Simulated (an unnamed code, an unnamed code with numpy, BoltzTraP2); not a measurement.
# CsO: deformation potentials from strained cells, part 2 of 2

Wanted: volume and shear deformation potentials of CsO, with elastic constants from the same runs.

unnamed code; DFT LDA, scalar-relativistic, plane waves, PAW.

So far. Step 5 (Strained cell: uniform, -0.5 %): The pressure is -2.11 GPa.

## 9. Strained cell: along y, -0.5 %

The same strain reversed: the difference of the two runs gives the linear term.

The cell differs from the one that the last finished run ended in (a 5.407 → 5.388 Å, b 5.407 → 5.388 Å, c 5.407 → 5.388 Å, β 106.6 → 107.2°, γ 91.9 → 91.5°).

The input, input.yaml:

```yaml
crystal:
  lattice:
    - [-2.161, 3.198925, 3.7585]
    - [2.161, -3.198925, 3.7585]
    - [2.161, 3.198925, -3.7585]
  atoms:
    - { symbol: Cs, position: [0.7408617847, 0.7408617847, 0.0] }
    - { symbol: Cs, position: [0.2591382153, 0.2591382153, 0.0] }
    - { symbol: O, position: [0.6140747822, 0.0, 0.6140747822] }
    - { symbol: O, position: [0.3859252178, 0.0, 0.3859252178] }
kpoints:
  mp_grid: { grid: [6, 6, 6] }
hamiltonian:
  xc: lda
scf:
  occupations: { method: gaussian, width: 0.01 }
  n_extra_bands: 7
output:
  forces: true
  stress: true
  eigenvalues: true
  eigenstates:
    kpoints:
      - [-0.09439281, 0.09439281, -0.09439281]
      - [0.5, 0.5, 0.5]
      - [0.0, 0.0, 0.0]
  write_potential: true
  volumetric_format: npy
relax:
  adjacent_minimum: "off"
  f_tol: 0.002
  max_steps: 30
```

The run is started by

```console
$ dft run input.yaml --threads 2 --pin off --max-ram 5120MiB --backend cpu --events-out ev --progress --plain --runs-dir out
```

Numbers of over 12 decimals in the logs are rounded to 6 here.

What it wrote:

```text
[...]
Crystal: 4 atoms, lattice volume = 103.928 Å³
Basis set: ecut = 420 eV, 2009 PW (Γ)
Bands: 22, of which v1, the nominal top of the filled ones, is band 15 counted from 1 (14 counted from 0)
Symmetry: 8 space group operations
[...]
k-points: 46 of 216
[...]
--- Relaxed structure (5 steps of the walk, 5 accepted, 0 SCFs on fresh bases) ---
  F+E_penalty+E_count = -12119.69901075 eV   max|allowed force component| = 2.834e-4 eV/Å
  atoms:
    - { symbol: Cs, position: [0.740971, 0.740971, 0] }
    - { symbol: Cs, position: [0.259029, 0.259029, 0] }
    - { symbol: O, position: [0.614627, 0, 0.614627] }
    - { symbol: O, position: [0.385373, 0, 0.385373] }
[key lines of the parts left out:]
SCF converged after 3 iterations
Free energy (F): -12119.699011 eV
Fermi energy:    7.370390 eV
P = ⅓ Tr σ = -2.2989 GPa (-22.989 kbar)
```

The job ended after 9.5 s (2 threads of Intel Xeon Platinum 8488C (Sapphire Rapids), shared host; peak memory 0.45 GiB; 18 s of CPU time).

From the run's Fermi level; bands 1 to 15 are filled. Levels at the listed points:

```
     k1      k2       k3  band 13 (eV)  band 14 (eV)  band 15 (eV)  band 16 (eV)  band 17 (eV)  band 18 (eV)
-0.0944  0.0944  -0.0944        -4.901        -1.514       -0.8654        0.7176         1.738         2.191
    0.5     0.5      0.5        -4.613        -1.426        -1.275          1.02         2.668         2.894
      0       0        0        -4.921        -1.558       -0.7832        0.7832         1.331         1.911
```

## 10. Strained cell: along z, +0.5 %

A stretch along z gives the potentials and stresses for that axis.

The cell differs from the one that the last finished run ended in (a 5.388 → 5.411 Å, b 5.388 → 5.411 Å, c 5.388 → 5.411 Å, α 132.7 → 132.9°).

Edit input.yaml of step 9 so:

```diff
@@ -2,5 +2,5 @@
   lattice:
-    - [-2.161, 3.198925, 3.7585]
-    - [2.161, -3.198925, 3.7585]
-    - [2.161, 3.198925, -3.7585]
+    - [-2.161, 3.215, 3.7772925]
+    - [2.161, -3.215, 3.7772925]
+    - [2.161, 3.215, -3.7772925]
   atoms:
```

What it wrote:

```text
[...]
Crystal: 4 atoms, lattice volume = 104.973 Å³
Basis set: ecut = 420 eV, 2025 PW (Γ)
Bands: 22, of which v1, the nominal top of the filled ones, is band 15 counted from 1 (14 counted from 0)
Symmetry: 8 space group operations
[...]
k-points: 46 of 216
[...]
--- Relaxed structure (4 steps of the walk, 3 accepted, 0 SCFs on fresh bases) ---
  F+E_penalty+E_count = -12119.68338870 eV   max|allowed force component| = 1.279e-3 eV/Å
  atoms:
    - { symbol: Cs, position: [0.740017, 0.740017, 0] }
    - { symbol: Cs, position: [0.259983, 0.259983, 0] }
    - { symbol: O, position: [0.614089, 0, 0.614089] }
    - { symbol: O, position: [0.385911, 0, 0.385911] }
[key lines of the parts left out:]
SCF converged after 4 iterations
Free energy (F): -12119.683389 eV
Fermi energy:    7.265932 eV
P = ⅓ Tr σ = -2.4516 GPa (-24.516 kbar)
```

The job ended after 8 s (2 threads; peak memory 0.48 GiB; 16 s of CPU time).

From the run's Fermi level; bands 1 to 15 are filled. Levels at the listed points:

```
     k1      k2       k3  band 13 (eV)  band 14 (eV)  band 15 (eV)  band 16 (eV)  band 17 (eV)  band 18 (eV)
-0.0944  0.0944  -0.0944        -4.869        -1.481       -0.8521        0.7141         1.737         2.201
    0.5     0.5      0.5        -4.596        -1.399        -1.249         1.039         2.632         2.873
      0       0        0        -4.894        -1.522       -0.7729        0.7729         1.346         1.923
```

## 11. Strained cell: along z, -0.5 %

The opposite sign, so that central differences cancel the even orders.

The cell differs from the one that the last finished run ended in (a 5.411 → 5.384 Å, b 5.411 → 5.384 Å, c 5.411 → 5.384 Å, α 132.9 → 132.7°, β 107.1 → 106.7°, γ 91.4 → 92.0°).

Edit input.yaml of step 10 so:

```diff
@@ -2,5 +2,5 @@
   lattice:
-    - [-2.161, 3.215, 3.7772925]
-    - [2.161, -3.215, 3.7772925]
-    - [2.161, 3.215, -3.7772925]
+    - [-2.161, 3.215, 3.7397075]
+    - [2.161, -3.215, 3.7397075]
+    - [2.161, 3.215, -3.7397075]
   atoms:
```

What it wrote:

```text
[...]
Crystal: 4 atoms, lattice volume = 103.928 Å³
Basis set: ecut = 420 eV, 2009 PW (Γ)
Bands: 22, of which v1, the nominal top of the filled ones, is band 15 counted from 1 (14 counted from 0)
Symmetry: 8 space group operations
[...]
k-points: 46 of 216
[...]
--- Relaxed structure (4 steps of the walk, 3 accepted, 0 SCFs on fresh bases) ---
  F+E_penalty+E_count = -12119.69927489 eV   max|allowed force component| = 1.591e-3 eV/Å
  atoms:
    - { symbol: Cs, position: [0.741675, 0.741675, 0] }
    - { symbol: Cs, position: [0.258325, 0.258325, 0] }
    - { symbol: O, position: [0.614066, 0, 0.614066] }
    - { symbol: O, position: [0.385934, 0, 0.385934] }
[key lines of the parts left out:]
SCF converged after 4 iterations
Free energy (F): -12119.699275 eV
Fermi energy:    7.367157 eV
P = ⅓ Tr σ = -2.2890 GPa (-22.890 kbar)
```

It took 8.1 s on 2 threads; peak memory 0.47 GiB.

From the run's Fermi level; bands 1 to 15 are filled. Levels at the listed points:

```csv
k1,k2,k3,band 13 (eV),band 14 (eV),band 15 (eV),band 16 (eV),band 17 (eV),band 18 (eV)
-0.0944,0.0944,-0.0944,-4.898,-1.518,-0.866,0.7147,1.736,2.171
0.5,0.5,0.5,-4.61,-1.416,-1.277,1.038,2.695,2.877
0,0,0,-4.919,-1.562,-0.7837,0.7837,1.307,1.917
```

## 12. Deformation potentials

Levels of different cells share no zero. Differences between bands need none; single edges are taken against the potential at the nuclei.

This step: DFT LDA, scalar-relativistic, plane waves, PAW (unnamed code with numpy post-processing).

This step gave:

- modulus for uniform scaling (Voigt): 16.8 GPa
- conduction volume potential: -1.616 eV, from the electrostatic potential at the nuclei
- valence volume potential: 0.386 eV, from the electrostatic potential at the nuclei
- longitudinal constants: 35.6, 27.1, 36.7 GPa, along x, y and z of the run's Cartesian frame, ions relaxed
- effective acoustic potentials: 1.69, 0.84 eV, electrons and holes, as the scattering model takes them: the volume part, with a shear part where a uniaxial potential or b and d were obtained; below cubic symmetry the r.m.s. over the strain directions that were run, each counted once
- bulk modulus: 15.9 GPa
- volume deformation potential of the gap: -2.001 eV, dE_gap/dlnV
- pressure coefficient of the gap: 112 meV/GPa

Central differences at +-0.005; hydro per unit volume strain; mean over a degenerate set; potential at the nuclei: smooth potential under a Gaussian of 0.2 Å, mean over atoms; neither reference gives absolute potentials. Deformation, by row:

```
strain        band       point  kx (Å⁻¹)  ky (Å⁻¹)  kz (Å⁻¹)  dE/d(strain), from the electrostatic potential at the nuclei (eV)  the same from the deepest semicore band (eV)  lowest branch less the mean (eV)  highest branch less the mean (eV)
 hydro  conduction  Γ-Y_0 0.22         0    -0.184         0                                                             -1.616                                             -                                 -                                  -
 hydro  conduction           X         0         0    -0.836                                                              0.455                                             -                                 -                                  -
 hydro     valence           Γ         0         0         0                                                              0.386                                             -                                 -                                  -
    xx  conduction  Γ-Y_0 0.22         0    -0.184         0                                                             -1.964                                             -                                 -                                  -
    xx  conduction           X         0         0    -0.836                                                             -0.384                                             -                                 -                                  -
    xx     valence           Γ         0         0         0                                                              1.354                                             -                                 -                                  -
    yy  conduction  Γ-Y_0 0.22         0    -0.184         0                                                             -2.022                                             -                                 -                                  -
    yy  conduction           X         0         0    -0.836                                                              2.427                                             -                                 -                                  -
    yy     valence           Γ         0         0         0                                                             -0.399                                             -                                 -                                  -
    zz  conduction  Γ-Y_0 0.22         0    -0.184         0                                                             -0.811                                             -                                 -                                  -
    zz  conduction           X         0         0    -0.836                                                             -0.661                                             -                                 -                                  -
    zz     valence           Γ         0         0         0                                                              0.315                                             -                                 -                                  -
```

One per cent more volume, by uniform scaling, moves the gap of 1.49 eV by -20 meV.

## 13. What came out

| Quantity | Value |
| --- | --- |
| modulus for uniform scaling (Voigt) | 16.8 GPa |
| conduction volume potential | -1.616 eV, from the electrostatic potential at the nuclei |
| valence volume potential | 0.386 eV, from the electrostatic potential at the nuclei |
| longitudinal constants | 35.6, 27.1, 36.7 GPa, along x, y and z of the run's Cartesian frame, ions relaxed |
| effective acoustic potentials | 1.69, 0.84 eV, electrons and holes, as the scattering model takes them: the volume part, with a shear part where a uniaxial potential or b and d were obtained; below cubic symmetry the r.m.s. over the strain directions that were run, each counted once |
| bulk modulus | 15.9 GPa |
| volume deformation potential of the gap | -2.001 eV, dE_gap/dlnV |
| pressure coefficient of the gap | 112 meV/GPa |

The gap changes by -2.00 eV per unit of uniform volume strain, and by 112 meV per GPa of hydrostatic pressure. Uniform shrinking of the cell opens the gap. Pressure strains the axes unevenly, so the pressure coefficient follows from the strain along each axis and is not the volume potential over the bulk modulus. Differences between bands need no reference. Shifts of a single edge depend on the reference, and the one used here is not absolute. Spin–orbit coupling is left out, which can shift and split bands of the heavier elements. The cell is held at the given size, where this functional leaves a pressure of -2.4 GPa; gaps, masses and elastic constants belong to that cell. Heavy hole masses rest on level differences of a few meV, which the changing plane-wave count disturbs at this cutoff; they can be off by a quarter. Below cubic symmetry pressure strains the axes unequally, so the pressure coefficient is built from the potentials along the axes and differs from −a/B.

[Launcher and loader lines and one remark on files are left out of these logs.]

[Logs are printed without paths, hosts, clocks, repeated set-up lines and the standing remarks that a program may print on its own settings, such as how far it seeks lower states.]

[Hosts, paths, dates, database ids (printed as entryN), source tags and the programs' standing remarks are cut or masked in the printed files.]
